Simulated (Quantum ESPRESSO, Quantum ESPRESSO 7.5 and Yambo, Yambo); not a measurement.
# CaS (Oldhamite): G0W0 with Yambo, start to end

Aim: the G0W0 gap of CaS (Oldhamite) on PBE, step by step.

Program: Quantum ESPRESSO 7.5 and Yambo 5.3.0. Level of theory: PBE and many-body steps on it, plane waves. Results are calculated unless marked as measured.

The database entry behind the starting cell differs from later determinations by our own check (0.1 to 0.3 % short, probably kX units), so it need not match the best structure at ambient conditions.

### 1. The starting structure

Symmetry: Fm-3m, No. 225, cubic system. The conventional cell has a = 5.686 Å, b = 5.686 Å, c = 5.686 Å, α = 90.00°, β = 90.00°, γ = 90.00°. Ca has 6 S at 2.84 Å nearest. Nearest to S lie 6 Ca at 2.84 Å. Farther neighbours and most contacts between anions are not listed.

The cell and positions come from the Crystallography Open Database and are kept as given unless a step says otherwise.

### 2. Ground state

This step: Quantum ESPRESSO 7.5; DFT, PBE, plane waves, norm-conserving pseudopotentials.

The ground-state density comes first.

File pw.in:

```
&control
  calculation = 'scf'
  prefix = 'x'
  outdir = 'o'
  pseudo_dir = 'pseudo'
/
&system
  ibrav = 0
  nat = 2
  ntyp = 2
  ecutwfc = 56.0
  nbnd = 13
  force_symmorphic = .true.
/
&electrons
  conv_thr = 1e-10
  electron_maxstep = 80
  mixing_beta = 0.5
/
ATOMIC_SPECIES
  Ca 40.078 Ca.upf
  S 32.06 S.upf
CELL_PARAMETERS angstrom
  -0.0000000000 2.8430000000 2.8430000000
  2.8430000000 -0.0000000000 2.8430000000
  2.8430000000 2.8430000000 -0.0000000000
ATOMIC_POSITIONS crystal
  Ca 0.0000000000 0.0000000000 0.0000000000
  S 0.5000000000 0.5000000000 0.5000000000
K_POINTS automatic
  6 6 6 0 0 0
```

Launch:

```
$ OMP_NUM_THREADS=1 mpirun -n 4 pw.x -nk 4 -in pw.in > pw.out
```

The log of the run:

```text
Program PWSCF v.7.5 starts

     This program is part of the open-source Quantum ESPRESSO suite
     for quantum simulation of materials; please cite
         "P. Giannozzi et al., J. Phys.:Condens. Matter 21 395502 (2009);
         "P. Giannozzi et al., J. Phys.:Condens. Matter 29 465901 (2017);
         "P. Giannozzi et al., J. Chem. Phys. 152 154105 (2020);
     in publications or presentations arising from this work. More details at
     Message from routine setup:
     using ibrav=0 with symmetry is DISCOURAGED, use correct ibrav instead

     G-vector sticks info

     bravais-lattice index     =            0
     lattice parameter (alat)  =       7.5979  a.u.
     unit-cell volume          =     310.1396 (a.u.)^3
     number of atoms/cell      =            2
     number of atomic types    =            2
     number of electrons       =        16.00
     number of Kohn-Sham states=           13
     kinetic-energy cutoff     =      56.0000  Ry
     charge density cutoff     =     224.0000  Ry
     scf convergence threshold =      1.0E-10
     mixing beta               =       0.5000
     number of iterations used =            8  plain     mixing
     Exchange-correlation= PBE
                           (   1   4   3   4   0   0   0)

     celldm(1)=   7.597850  celldm(2)=   0.000000  celldm(3)=   0.000000
     celldm(4)=   0.000000  celldm(5)=   0.000000  celldm(6)=   0.000000

     crystal axes: (cart. coord. in units of alat)
               a(1) = (  -0.000000   0.707107   0.707107 )
               a(2) = (   0.707107  -0.000000   0.707107 )
               a(3) = (   0.707107   0.707107  -0.000000 )

     reciprocal axes: (cart. coord. in units 2 pi/alat)
               b(1) = ( -0.707107  0.707107  0.707107 )
               b(2) = (  0.707107 -0.707107  0.707107 )
               b(3) = (  0.707107  0.707107 -0.707107 )
     Pseudo is Norm-conserving + core correction, Zval = 10.0
     Generated using ONCVPSP code by D. R. Hamann
     Using radial grid of 1766 points,  6 beta functions with:
     Pseudo is Norm-conserving + core correction, Zval =  6.0
     Generated using ONCVPSP code by D. R. Hamann
     Using radial grid of 1146 points,  6 beta functions with:
     Ca               10.00    40.07800     Ca( 1.00)
     S                 6.00    32.06000     S ( 1.00)

     48 Sym. Ops., with inversion, found

   Cartesian axes

     site n.     atom                  positions (alat units)
         1        Ca     tau(   1) = (   0.0000000   0.0000000   0.0000000  )
         2        S      tau(   2) = (   0.7071068   0.7071068   0.7071068  )

     number of k points=    16
                       cart. coord. in units 2pi/alat
        k(    1) = (   0.0000000   0.0000000   0.0000000), wk =   0.0092593
        k(    2) = (   0.1178511   0.1178511  -0.1178511), wk =   0.0740741
        k(    3) = (   0.2357023   0.2357023  -0.2357023), wk =   0.0740741
        k(    4) = (  -0.3535534  -0.3535534   0.3535534), wk =   0.0370370
        k(    5) = (   0.2357023   0.0000000  -0.0000000), wk =   0.0555556
        k(    6) = (   0.3535534   0.1178511  -0.1178511), wk =   0.2222222
        k(    7) = (  -0.2357023  -0.4714045   0.4714045), wk =   0.2222222
        k(    8) = (  -0.1178511  -0.3535534   0.3535534), wk =   0.2222222
        k(    9) = (   0.0000000  -0.2357023   0.2357023), wk =   0.1111111
        k(   10) = (   0.4714045   0.0000000  -0.0000000), wk =   0.0555556
     [... 4 further rows ...]
        k(   15) = (  -0.1178511  -0.3535534   0.5892557), wk =   0.2222222
        k(   16) = (  -0.7071068   0.2357023   0.0000000), wk =   0.1111111

     Dense  grid:    17477 G-vectors     FFT dimensions: (  40,  40,  40)

     Initial potential from superposition of free atoms

     starting charge      15.9950, renormalised to      16.0000
     Starting wfcs are    9 randomized atomic wfcs +    4 random wfcs

     per-process dynamical memory:    17.7 Mb

     Self-consistent Calculation

     iteration #  1     ecut=    56.00 Ry     beta= 0.50

     Threshold (ethr) on eigenvalues was too large:
     Diagonalizing with lowered threshold

     total energy              =     -99.79978932 Ry
     estimated scf accuracy    <       0.07258616 Ry

     iteration #  2     ecut=    56.00 Ry     beta= 0.50

     total energy              =     -99.81481625 Ry
     estimated scf accuracy    <       0.00497535 Ry

     iteration #  3     ecut=    56.00 Ry     beta= 0.50

     total energy              =     -99.81598945 Ry
     estimated scf accuracy    <       0.00104418 Ry

     iteration #  4     ecut=    56.00 Ry     beta= 0.50

     total energy              =     -99.81605681 Ry
     estimated scf accuracy    <       0.00005535 Ry

     iteration #  5     ecut=    56.00 Ry     beta= 0.50

     total energy              =     -99.81607126 Ry
     estimated scf accuracy    <       0.00000612 Ry

     iteration #  6     ecut=    56.00 Ry     beta= 0.50

     total energy              =     -99.81607102 Ry
     estimated scf accuracy    <       0.00001055 Ry

     iteration #  7     ecut=    56.00 Ry     beta= 0.50

     total energy              =     -99.81607414 Ry
     estimated scf accuracy    <       0.00000083 Ry

     iteration #  8     ecut=    56.00 Ry     beta= 0.50

     total energy              =     -99.81607424 Ry
     estimated scf accuracy    <       0.00000005 Ry

     iteration #  9     ecut=    56.00 Ry     beta= 0.50

     total energy              =     -99.81607425 Ry
     estimated scf accuracy    <          1.2E-09 Ry

     iteration # 10     ecut=    56.00 Ry     beta= 0.50

     total energy              =     -99.81607425 Ry
     estimated scf accuracy    <          4.7E-10 Ry

     iteration # 11     ecut=    56.00 Ry     beta= 0.50

     End of self-consistent calculation

          k = 0.0000 0.0000 0.0000 (  2133 PWs)   bands (ev):

   -33.1249 -14.0988 -14.0988 -14.0988  -5.2458   6.0893   6.0893   6.0893
    10.2521  10.2521  10.2521  10.2720  10.8440

          k = 0.1179 0.1179-0.1179 (  2181 PWs)   bands (ev):

   -33.1226 -14.1423 -14.1022 -14.1022  -5.0593   5.0445   5.7210   5.7210
    10.2673  10.6413  10.6413  11.4965  11.5458

          k = 0.2357 0.2357-0.2357 (  2181 PWs)   bands (ev):

   -33.1168 -14.2267 -14.1088 -14.1088  -4.6546   3.5943   5.1591   5.1591
    10.6312  11.5725  11.5725  12.7799  13.0616

          k =-0.3536-0.3536 0.3536 (  2186 PWs)   bands (ev):

     [... further k-points ...]

     highest occupied, lowest unoccupied level (ev):     6.0893    8.4427

!    total energy              =     -99.81607425 Ry
     estimated scf accuracy    <          7.9E-11 Ry

     The total energy is the sum of the following terms:
     one-electron contribution =     -27.27861282 Ry
     hartree contribution      =      18.83742880 Ry
     xc contribution           =     -21.17382928 Ry
     ewald contribution        =     -70.20106095 Ry

     convergence has been achieved in  11 iterations

     XML data file, charge density, pseudopotentials, collected wavefunctions

=------------------------------------------------------------------------------=
   JOB DONE.
=------------------------------------------------------------------------------=
```

Run time: 3.4 s. Hardware: 4 MPI ranks of Arm Neoverse V2, shared host; peak memory 0.21 GiB.

Numbers from this step:

```
total energy               : -1358.0669 eV
gap                        : 2.353 eV
k of the valence top       : 0, 0, 0
k of the conduction bottom : 0, -0.5, -0.5
least direct gap           : 3.162 eV
```

The gap is indirect, with the least direct gap 0.81 eV higher.

### 3. Bands along the symmetry lines

The cheap functional maps the bands first; the places of the edges decide which points the dearer methods must see.

File pw.in:

```
&control
  calculation = 'bands'
  prefix = 'x'
  outdir = 'o'
  pseudo_dir = 'pseudo'
/
&system
  ibrav = 0
  nat = 2
  ntyp = 2
  ecutwfc = 56.0
  nbnd = 14
  force_symmorphic = .true.
/
&electrons
  conv_thr = 1e-9
  electron_maxstep = 80
  diago_full_acc = .true.
  diago_thr_init = 5e-6
/
ATOMIC_SPECIES
  Ca 40.078 Ca.upf
  S 32.06 S.upf
CELL_PARAMETERS angstrom
  -0.0000000000 2.8430000000 2.8430000000
  2.8430000000 -0.0000000000 2.8430000000
  2.8430000000 2.8430000000 -0.0000000000
ATOMIC_POSITIONS crystal
  Ca 0.0000000000 0.0000000000 0.0000000000
  S 0.5000000000 0.5000000000 0.5000000000
K_POINTS crystal
  50
  0.00000000 0.00000000 0.00000000 1
  0.06250000 0.00000000 0.06250000 1
  0.12500000 0.00000000 0.12500000 1
  0.18750000 0.00000000 0.18750000 1
  0.25000000 0.00000000 0.25000000 1
  0.31250000 0.00000000 0.31250000 1
  0.37500000 0.00000000 0.37500000 1
  0.43750000 0.00000000 0.43750000 1
  0.50000000 0.00000000 0.50000000 1
  0.51562500 0.03125000 0.51562500 1
  0.53125000 0.06250000 0.53125000 1
  0.54687500 0.09375000 0.54687500 1
  0.56250000 0.12500000 0.56250000 1
  0.57812500 0.15625000 0.57812500 1
  0.59375000 0.18750000 0.59375000 1
  0.60937500 0.21875000 0.60937500 1
  0.62500000 0.25000000 0.62500000 1
  0.37500000 0.37500000 0.75000000 1
  0.32812500 0.32812500 0.65625000 1
  0.28125000 0.28125000 0.56250000 1
  0.23437500 0.23437500 0.46875000 1
  0.18750000 0.18750000 0.37500000 1
  0.14062500 0.14062500 0.28125000 1
  0.09375000 0.09375000 0.18750000 1
  0.04687500 0.04687500 0.09375000 1
  0.00000000 0.00000000 0.00000000 1
  0.06250000 0.06250000 0.06250000 1
  0.12500000 0.12500000 0.12500000 1
  0.18750000 0.18750000 0.18750000 1
  0.25000000 0.25000000 0.25000000 1
  0.31250000 0.31250000 0.31250000 1
  0.37500000 0.37500000 0.37500000 1
  0.43750000 0.43750000 0.43750000 1
  0.50000000 0.50000000 0.50000000 1
  0.50000000 0.46875000 0.53125000 1
  0.50000000 0.43750000 0.56250000 1
  0.50000000 0.40625000 0.59375000 1
  0.50000000 0.37500000 0.62500000 1
  0.50000000 0.34375000 0.65625000 1
  0.50000000 0.31250000 0.68750000 1
  0.50000000 0.28125000 0.71875000 1
  0.50000000 0.25000000 0.75000000 1
  0.50000000 0.21875000 0.71875000 1
  0.50000000 0.18750000 0.68750000 1
  0.50000000 0.15625000 0.65625000 1
  0.50000000 0.12500000 0.62500000 1
  0.50000000 0.09375000 0.59375000 1
  0.50000000 0.06250000 0.56250000 1
  0.50000000 0.03125000 0.53125000 1
  0.50000000 0.00000000 0.50000000 1
```

The log of the run:

```text
[banner, memory and clock lines left out]
Program PWSCF v.7.5 starts

     Atomic positions and unit cell read from directory:
     o/x.save/

     Message from routine setup:
     using ibrav=0 with symmetry is DISCOURAGED, use correct ibrav instead

     G-vector sticks info

     bravais-lattice index     =            0
     lattice parameter (alat)  =       7.5979  a.u.
     unit-cell volume          =     310.1396 (a.u.)^3
     number of atoms/cell      =            2
     number of atomic types    =            2
     number of electrons       =        16.00
     number of Kohn-Sham states=           14
     kinetic-energy cutoff     =      56.0000  Ry
     charge density cutoff     =     224.0000  Ry
     Exchange-correlation= PBE
                           (   1   4   3   4   0   0   0)

     celldm(1)=   7.597850  celldm(2)=   0.000000  celldm(3)=   0.000000
     celldm(4)=   0.000000  celldm(5)=   0.000000  celldm(6)=   0.000000

     crystal axes: (cart. coord. in units of alat)
               a(1) = (  -0.000000   0.707107   0.707107 )
               a(2) = (   0.707107  -0.000000   0.707107 )
               a(3) = (   0.707107   0.707107  -0.000000 )

     reciprocal axes: (cart. coord. in units 2 pi/alat)
               b(1) = ( -0.707107  0.707107  0.707107 )
               b(2) = (  0.707107 -0.707107  0.707107 )
               b(3) = (  0.707107  0.707107 -0.707107 )
     Pseudo is Norm-conserving + core correction, Zval = 10.0
     Generated using ONCVPSP code by D. R. Hamann
     Using radial grid of 1766 points,  6 beta functions with:
     Pseudo is Norm-conserving + core correction, Zval =  6.0
     Generated using ONCVPSP code by D. R. Hamann
     Using radial grid of 1146 points,  6 beta functions with:
     Ca               10.00    40.07800     Ca( 1.00)
     S                 6.00    32.06000     S ( 1.00)

     48 Sym. Ops., with inversion, found

   Cartesian axes

     site n.     atom                  positions (alat units)
         1        Ca     tau(   1) = (   0.0000000   0.0000000   0.0000000  )
         2        S      tau(   2) = (   0.7071068   0.7071068   0.7071068  )

     number of k points=    50
                       cart. coord. in units 2pi/alat
        k(    1) = (   0.0000000   0.0000000   0.0000000), wk =   0.0400000
        k(    2) = (   0.0000000   0.0883883   0.0000000), wk =   0.0400000
        k(    3) = (   0.0000000   0.1767767   0.0000000), wk =   0.0400000
[...]
[... 38 further rows ...]
        k(   49) = (   0.0441942   0.7071068   0.0000000), wk =   0.0400000
        k(   50) = (   0.0000000   0.7071068   0.0000000), wk =   0.0400000

     Dense  grid:    17477 G-vectors     FFT dimensions: (  40,  40,  40)

     The potential is recalculated from file :
     o/x.save/charge-density

     Starting wfcs are    9 randomized atomic wfcs +    5 random wfcs

     Band Structure Calculation

     End of band structure calculation

          k = 0.0000 0.0000 0.0000 (  2133 PWs)   bands (ev):

   -33.1249 -14.0989 -14.0989 -14.0989  -5.2457   6.0894   6.0894   6.0894
    10.2521  10.2521  10.2521  10.2720  10.8440  10.8440

          k = 0.0000 0.0884 0.0000 (  2169 PWs)   bands (ev):

   -33.1249 -14.1054 -14.1008 -14.1008  -5.2091   5.8026   6.0320   6.0320
    10.1525  10.4031  10.4031  10.4581  10.8723  11.1384

          k = 0.0000 0.1768 0.0000 (  2173 PWs)   bands (ev):

   -33.1233 -14.1229 -14.1061 -14.1061  -5.1090   5.1927   5.8886   5.8886
     9.8912  10.7025  10.8148  10.8148  10.9549  12.0719

          k =-0.0000 0.2652 0.0000 (  2193 PWs)   bands (ev):

[...]
k = 0.0000 0.4419-0.0000 (  2185 PWs)   bands (ev):

[...]
k =-0.0000 0.5303 0.0000 (  2193 PWs)   bands (ev):

[...]
k = 0.0000 0.6187-0.0000 (  2200 PWs)   bands (ev):

[...]
k = 0.4640 0.4640-0.0000 (  2193 PWs)   bands (ev):

[...]
k = 0.3315 0.3315-0.0000 (  2197 PWs)   bands (ev):

[...]
k = 0.3094 0.7071-0.0000 (  2200 PWs)   bands (ev):

[...]
k = 0.2210 0.7071-0.0000 (  2196 PWs)   bands (ev):

[...]
k = 0.1768 0.7071-0.0000 (  2206 PWs)   bands (ev):

[...]
k = 0.0442 0.7071 0.0000 (  2208 PWs)   bands (ev):

   -33.1107 -14.2222 -14.1489 -14.1486  -4.6140   3.8124   5.2477   5.2490
     8.5005  11.7209  12.1888  12.8564  12.8687  12.8830

          k = 0.0000 0.7071 0.0000 (  2200 PWs)   bands (ev):

   -33.1107 -14.2229 -14.1482 -14.1482  -4.6184   3.8048   5.2803   5.2803
     8.4427  11.6895  12.1351  12.8757  12.8827  12.8827

     XML data file, pseudopotentials, collected wavefunctions
```

Run time: 3.6 s. Hardware: 4 MPI ranks; peak memory 0.19 GiB.

This step gave:

| Item | Value |
| --- | --- |
| gap | 2.353 eV |
| k of the valence top | 0, 0, 0 |
| k of the conduction bottom | 0.5, 0, 0.5 |
| least direct gap | 3.162 eV |

The gap is 2.353 eV, as in the run before at this level.

The electronic bands at the labelled points (eV, zero at the top of the highest filled band; v1 is the highest filled band, c1 the lowest empty one):

```
    point      v4     v3     v2     v1    c1    c2    c3    c4
        Γ  -11.34   0.00   0.00   0.00  4.16  4.16  4.16  4.18
  halfway  -10.92  -1.97  -0.53  -0.53  3.10  5.15  5.21  5.90
        X  -10.71  -2.28  -0.81  -0.81  2.35  5.60  6.05  6.79
  halfway  -10.68  -2.22  -1.19  -0.88  2.76  5.87  6.41  6.67
        U  -10.61  -2.04  -1.87  -1.02  3.68  6.31  6.43  6.44
jump to K  -10.61  -2.04  -1.87  -1.02  3.68  6.31  6.43  6.44
  halfway  -10.83  -2.10  -0.90  -0.89  4.63  4.96  5.25  5.84
        Γ  -11.34   0.00   0.00   0.00  4.16  4.16  4.16  4.18
  halfway  -10.95  -1.83  -0.67  -0.67  4.29  4.97  4.97  6.18
        L  -10.52  -3.10  -1.16  -1.16  5.23  6.07  6.20  6.20
  halfway  -10.56  -2.64  -1.50  -1.17  4.99  5.31  6.45  6.77
        W  -10.59  -1.79  -1.79  -1.55  4.83  4.83  6.01  6.43
  halfway  -10.65  -2.16  -1.21  -1.20  3.16  5.83  6.32  6.60
        X  -10.71  -2.28  -0.81  -0.81  2.35  5.60  6.05  6.79
```

The electronic bands as a text plot (rows in eV, shown from -8.0 to 4.8 only):

```
    4.5 |++++              +    ++++++++++++++++           +
    4.0 |++++                      +++++++++                +
    3.4 |    +           ++
    2.9 |     ++++     ++                                    ++
    2.4 |         +++++                                        ++
    1.8 |
    1.3 |
    0.8 |
    0.2 |*                            **
   -0.3 | ******                 *****  ****
   -0.8 |  **   ***********   *******    ** ****              ***
   -1.4 |    *         **  ***** **        *    **************
   -1.9 |     **         ***    *           *           *****
   -2.4 |       *********  *****             **       ***    ****
   -3.0 |                                      *******
   -3.5 |
   -4.0 |
   -4.5 |
   -5.1 |
   -5.6 |
   -6.1 |
   -6.7 |
   -7.2 |
   -7.7 |
         Γ           X  U|K            Γ         L        W     X
```

(Part 1 of 3 ends here.)

[Paths, hosts, dates, memory and timing lines, banners, echoed tables and standing remarks are left out of the program output.]

[Logs are printed without paths, hosts, clocks, repeated set-up lines and the standing remarks that a program may print on its own settings, such as how far it seeks lower states.]

[Runs of the session that timed out or met a known fault of the program may be left out.]

[Hosts, paths, dates, database ids (printed as entryN), source tags and the programs' standing remarks are cut or masked in the printed files.]
